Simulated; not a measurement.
# Screened on-site repulsion and Hund exchange of Fe t₂g orbitals in Li₂FeBr₄

A lattice model of Li₂FeBr₄ that keeps only the Fe t₂g and Br p orbitals needs two energies on iron: the repulsion $U$ of two electrons on one site and the Hund exchange $J$. They bear on magnetism and on the energy of changing the charge of iron, which matters when lithium iron halides are considered as battery electrodes. Both must be reduced by the screening processes that the model leaves out. The first attempt below contains an error in one of its steps; it is left standing until a check exposes it, and is then put right.

## From the matrix element to an integral over wavenumber

Constrained RPA defines

$$U=\langle\phi\phi|\varepsilon_r^{-1}v|\phi\phi\rangle ,$$

where $v$ is the Coulomb interaction and $\varepsilon_r$ omits transitions inside the target bands, since the lattice model will treat those itself. Transitions from the target bands to Fe e_g and higher states remain. In the non-magnetic calculation used here the target bands are all full, so there are no transitions among them and the constraint removes nothing.

The first approximation replaces the crystal by a homogeneous medium, so that $\varepsilon_r^{-1}$ depends on one wavenumber $q$ only. With $f(\mathbf q)$ the Fourier transform of $|\phi|^2$, and $e^2$ short for $e^2/4\pi\varepsilon_0$,

$$U=\int\frac{d^3q}{(2\pi)^3}\,\frac{4\pi e^2}{q^2}\,|f|^2\varepsilon_r^{-1}(q)=\frac{2e^2}{\pi}\int_0^\infty|f(q)|^2\,\varepsilon_r^{-1}(q)\,dq .$$

The angular integral gives $4\pi q^2dq$, whose $q^2$ cancels that of the Coulomb interaction.

The second approximation is a Gaussian orbital density, $(2\pi\sigma^2)^{-3/2}e^{-r^2/2\sigma^2}$, for which $|f|^2=e^{-\sigma^2q^2}$. Without screening,

$$V_0=\frac{2e^2}{\pi}\cdot\frac{\sqrt\pi}{2\sigma}=\frac{e^2}{\sqrt\pi\,\sigma}.$$

If every wavenumber were screened like the longest wave, $U$ would be $V_0/\varepsilon_r(0)$. In a homogeneous medium $\varepsilon_r^{-1}(q)$ rises from its long-wave value to one, so there $U$ must lie above this quotient.

For the rise we use an interpolation:

$$\varepsilon(q)=1+\left[\frac{1}{\varepsilon_r(0)-1}+\frac{q^2}{q_{TF}^2}+\left(\frac{\hbar^2q^2/2m_0}{\hbar\omega_p}\right)^2\right]^{-1}.$$

The three terms give the long-wave constant, Thomas-Fermi screening and the response of nearly free electrons at large $q$.

## Data

The bare interactions and the long-wave constant are computed values. The starting structure came from the Materials Project.

| quantity | symbol | value | unit | origin |
| --- | --- | --- | --- | --- |
| volume of the cell | $V$ | 165.2 | Å³ | from the cell |
| valence electrons in the cell: 2 Li × 1 + 1 Fe × 8 + 4 Br × 7 | $N$ | 38 | – | counted from the periodic table |
| bare on-site repulsion, mean over the orbitals of the metal shell | $V_0$ | 21.50 | eV | computed [1] |
| bare Hund exchange | $J_0$ | 0.785 | eV | computed [1] |
| long-wave limit of the constrained inverse dielectric function | $\varepsilon_r^{-1}(0)$ | 0.183 | – | computed [1] |

[1] Computed: unnamed code, constrained RPA on PBEsol, plane waves, PAW.

Constants: $\hbar^2/2m_0$ = 3.81 eV Å²; $e^2/4\pi\varepsilon_0$ = 14.4 eV Å; $a_B$ = 0.52918 Å.

## Repulsion

The valence-electron density is

$$n=\frac{N}{V}=\frac{38}{165.2\ \text{Å}^3}=0.2300\ \text{Å}^{-3}.$$

The plasma energy follows from $(\hbar\omega_p)^2=8\pi n\,e^2\,\hbar^2/2m_0$:

$$\hbar\omega_p=\sqrt{5.781\times14.40\times3.810}\ \text{eV}=17.81\ \text{eV}.$$

The bare repulsion fixes the orbital width,

$$\sigma=\frac{14.40\ \text{eV Å}}{\sqrt\pi\times21.50\ \text{eV}}=0.3779\ \text{Å}.$$

The long-wave constant and the simple division are

$$\varepsilon_r(0)=\frac{1}{0.183}=5.46,\qquad U^{(0)}=21.50\ \text{eV}\times0.183=3.93\ \text{eV}.$$

The Thomas-Fermi wavenumber is

$$q_{TF}=\sqrt{\frac{4(3\pi^2n)^{1/3}}{\pi a_B}}=\sqrt{\frac{4\times6.810^{1/3}}{1.662}}\ \text{Å}^{-1}=2.136\ \text{Å}^{-1}.$$

The integral is done by the midpoint rule, with intervals of 0.5 Å⁻¹ from zero to 7 Å⁻¹.

form factor and single-pole inverse dielectric function at the centres of intervals of 0.5 1/Å (from the two formulas):

| q (1/Å) | exp(−σ²q²) | 1/ε(q) | product |
| --- | --- | --- | --- |
| 0.25 | 0.991 | 0.192 | 0.190 |
| 0.75 | 0.923 | 0.266 | 0.245 |
| 1.25 | 0.800 | 0.404 | 0.323 |
| 1.75 | 0.646 | 0.570 | 0.368 |
| 2.25 | 0.485 | 0.715 | 0.347 |
| 2.75 | 0.340 | 0.818 | 0.278 |
| 3.25 | 0.221 | 0.884 | 0.196 |
| 3.75 | 0.134 | 0.925 | 0.124 |
| 4.25 | 0.0758 | 0.950 | 0.0720 |
| 4.75 | 0.0399 | 0.966 | 0.0385 |
| 5.25 | 0.0195 | 0.976 | 0.0191 |
| 5.75 | 0.00890 | 0.983 | 0.00875 |
| 6.25 | 0.00378 | 0.987 | 0.00373 |
| 6.75 | 0.00149 | 0.991 | 0.00148 |

The products add up to 2.22 before rounding; the rounded entries as printed give one less in the last figure. Hence

$$U^{(1)}=\frac{2\times14.40}{\pi}\times2.22\times0.5\ \text{eV}=10.2\ \text{eV}.$$

Adding the form-factor column in the same way recovers $V_0$, so the coarse grid is adequate.

## Exchange

Exchange is a matrix element of the same screened interaction. Dividing it by the long-wave constant, as was done for $U^{(0)}$, gives

$$J=0.785\ \text{eV}\times0.183=0.14\ \text{eV}.$$

This cannot be right. Spectra of d ions in solids show multiplet splittings that remain a large part of those of the free ions, whereas this result leaves Hund coupling at less than a fifth of its bare size.

The fault lies in the density being screened. Exchange involves the overlap density $g(\mathbf r)=\phi_m\phi_{m'}$ of two different orbitals, and orthogonality makes its integral zero. It has no net charge, so its form factor vanishes at $q=0$, exactly where the long-wave constant applies.

To find the wavenumbers that matter, take a multipole of order $\ell$ with the same Gaussian envelope, so that $|g|^2\propto q^{2\ell}e^{-\sigma^2q^2}$. Setting the derivative to zero gives $q=\sqrt{\ell}/\sigma$. For $\ell=1$ this is

$$q_J=\frac{1}{0.3779\ \text{Å}}=2.65\ \text{Å}^{-1}.$$

A product of two d orbitals is even under inversion and has no dipole. Its multipoles are $\ell=2$ and $\ell=4$, with peaks at $\sqrt2\,q_J$ and $2q_J$. Taking the upper one as a rough stand-in, the bracket in $\varepsilon(q)$ has the parts

$$\frac{1}{5.46-1}+\left(\frac{2\times2.65}{2.136}\right)^2=6.381,\qquad \left(\frac{3.810\,(2\times2.65)^2}{17.81}\right)^2=36.11,$$

and the mended exchange is

$$J^{(1)}=\frac{0.785\ \text{eV}}{1+1/(6.381+36.11)}=0.77\ \text{eV}.$$

| step | symbol | value | unit |
| --- | --- | --- | --- |
| valence-electron density | $n$ | 0.2300 | 1/Å³ |
| free-electron plasma energy | $\hbar\omega_p$ | 17.81 | eV |
| width parameter of the orbital | $\sigma$ | 0.3779 | Å |
| long-wave dielectric constant | $\varepsilon_r(0)$ | 5.46 | – |
| simple division | $U^{(0)}$ | 3.93 | eV |
| Thomas-Fermi wavenumber | $q_{TF}$ | 2.136 | 1/Å |
| sum of the products | $\sum$ | 2.22 | – |
| homogeneous model | $U^{(1)}$ | 10.2 | eV |
| wavenumber at which q²exp(−σ²q²) peaks | $q_J$ | 2.65 | 1/Å |
| J screened by the model at twice that wavenumber | $J^{(1)}$ | 0.77 | eV |

## Against the full constrained RPA

The reference is a constrained-RPA calculation on PBEsol bands at zero frequency, not a measurement. $V_0$, $J_0$ and $\varepsilon_r(0)$ come from the same calculation, so the comparison tests only the treatment of screening.

| quantity | model | reference value | unit | model less reference |
| --- | --- | --- | --- | --- |
| simple division, against the constrained-RPA U | 3.93 | 3.13 (a) | eV | +0.800 (+26 %) |
| homogeneous model, against the same | 10.2 | 3.13 (a) | eV | +7.07 (+226 %) |
| J, against the constrained-RPA J | 0.77 | 0.51 (a) | eV | +0.260 (+51 %) |

(a) Full calculation, as in [1].

The full calculation reduces the repulsion to roughly 15 % of its bare value. Simple division is 26 % too high, and the homogeneous model is too high by more than a factor of three. Since the reference lies below $V_0/\varepsilon_r(0)$, no homogeneous medium of the kind assumed here can reach it. The simple division comes nearer because its excessive screening at short wavelengths partly makes up for the missing local response.

The size of the reduction, roughly 18 eV, shows where that response must sit. A whole unit of screening charge on the Br neighbours, roughly 2.6 Å away, would lower the energy by only 5 to 6 eV. Most of the screening therefore has to come from charge on the iron ion itself. Transitions between Br p and Fe e_g states can supply it: they move charge on and off the ion, and they stay in $\varepsilon_r$ because e_g is outside the target. This attribution is argued, not shown by a separate calculation.

For $J$ the full calculation keeps nearly two thirds of the bare value, and the estimate is 51 % too high. The choice of wavenumber does not explain this. At 3.75 Å⁻¹, close to the quadrupole peak, the table still gives an inverse dielectric function of 0.925. A more likely cause is again local: t₂g to e_g transitions on the same ion carry no net charge but do have multipoles that can screen the overlap density. A medium of average density lacks them.

Thus $J$ is screened much less than $U$ because a neutral density escapes both long-wave screening and the transfer of charge to and from the ion. The homogeneous model gets the direction of this contrast right, but not its size, and is unfit to supply either parameter for this compound.

## The next calculation

The reference was held non-magnetic, whereas Fe²⁺ in a bromide is expected to be high-spin. The next step is constrained RPA on a spin-polarised band structure with a corrected gap. Filled majority-spin e_g states would block part of the p to e_g screening, and a wider gap would weaken the rest, so $U$ should rise. $J$ should rise as well, though less certainly, because the on-site transitions are rearranged too. With e_g partly filled, all five d orbitals would belong in the target; that removes further screening transitions and again raises $U$, but it defines the parameter for a different lattice model.

Cost of the run (SCF and constrained RPA, PBEsol, Li2FeBr4, 7 atoms, k-mesh 4×4×6, cutoff 420 eV, screening k-mesh 2×2×4): 6.2 min of wall time on 4 threads of Arm Neoverse V1, shared host.
